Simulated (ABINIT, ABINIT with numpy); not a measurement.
Records of electronic-structure calculations.

```cif
data_k2se
_symmetry_space_group_name_H-M 'Fm-3m'
_symmetry_Int_Tables_number 225
_cell_length_a 7.4527
_cell_length_b 7.4527
_cell_length_c 7.4527
_cell_angle_alpha 90.000
_cell_angle_beta 90.000
_cell_angle_gamma 90.000
_cell_volume 413.95
loop_
_atom_site_label
_atom_site_type_symbol
_atom_site_symmetry_multiplicity
_atom_site_Wyckoff_symbol
_atom_site_fract_x
_atom_site_fract_y
_atom_site_fract_z
_atom_site_occupancy
K1 K 8 c 0.75000 0.25000 0.75000 1
Se1 Se 4 a 0.00000 0.00000 0.00000 1
_calc_subject 'K2Se: electron–phonon self-energy of the band edges in ABINIT'
_calc_method 'DFT LDA, scalar-relativistic, plane waves, PseudoDojo norm-conserving pseudopotentials'
_calc_program 'ABINIT 10.8.3 and ABINIT with numpy post-processing'
_calc_settings_of_one_run 'cutoff 43 Ha, 4×4×4 k-mesh, fixed occupations'
_calc_cost '11 runs, 61 min in all on 8 MPI ranks of Intel Xeon 6975P-C (Granite Rapids), shared host (the runs of this entry)'
_calc_notes 'The program’s warnings: For k-point number: 1,
. The Fröhlich pole makes the plain sum converge as a + b/N at large N. The last two meshes, N = 12 and 16, extrapolate to a = -147 meV, against -168 meV with the analytic term on the densest mesh; coarser meshes do not yet follow the law. Without the analytic Fröhlich term at the zone centre the densest mesh gives -114 meV against -168 meV with it. The difference is the size of the analytic term on this mesh. Thermal expansion and anharmonic terms are left out, and cutoffs and meshes are modest. Spin–orbit coupling is left out, which can shift and split bands of the heavier elements.'
_calc_kohn_sham_gap '2.07 eV'
_calc_zero_point_shift_of_the_gap_4x4x4_wavevectors '-278 meV on the mass shell, -216 meV linearised'
_calc_zero_point_shift_of_the_gap_8x8x8_wavevectors '-197 meV on the mass shell, -126 meV linearised'
_calc_zero_point_shift_of_the_gap_12x12x12_wavevectors '-176 meV on the mass shell, -101 meV linearised'
_calc_zero_point_shift_of_the_gap_16x16x16_wavevectors '-168 meV on the mass shell, -89 meV linearised'
_calc_shift_at_300_k_densest_mesh '-357 meV'
```

[Launcher and loader lines and one remark on files are left out of these logs.]

[Logs are printed without paths, hosts, clocks, repeated set-up lines and the standing remarks that a program may print on its own settings, such as how far it seeks lower states.]

[Hosts, paths, dates, database ids (printed as entryN), source tags and the programs' standing remarks are cut or masked in the printed files.]
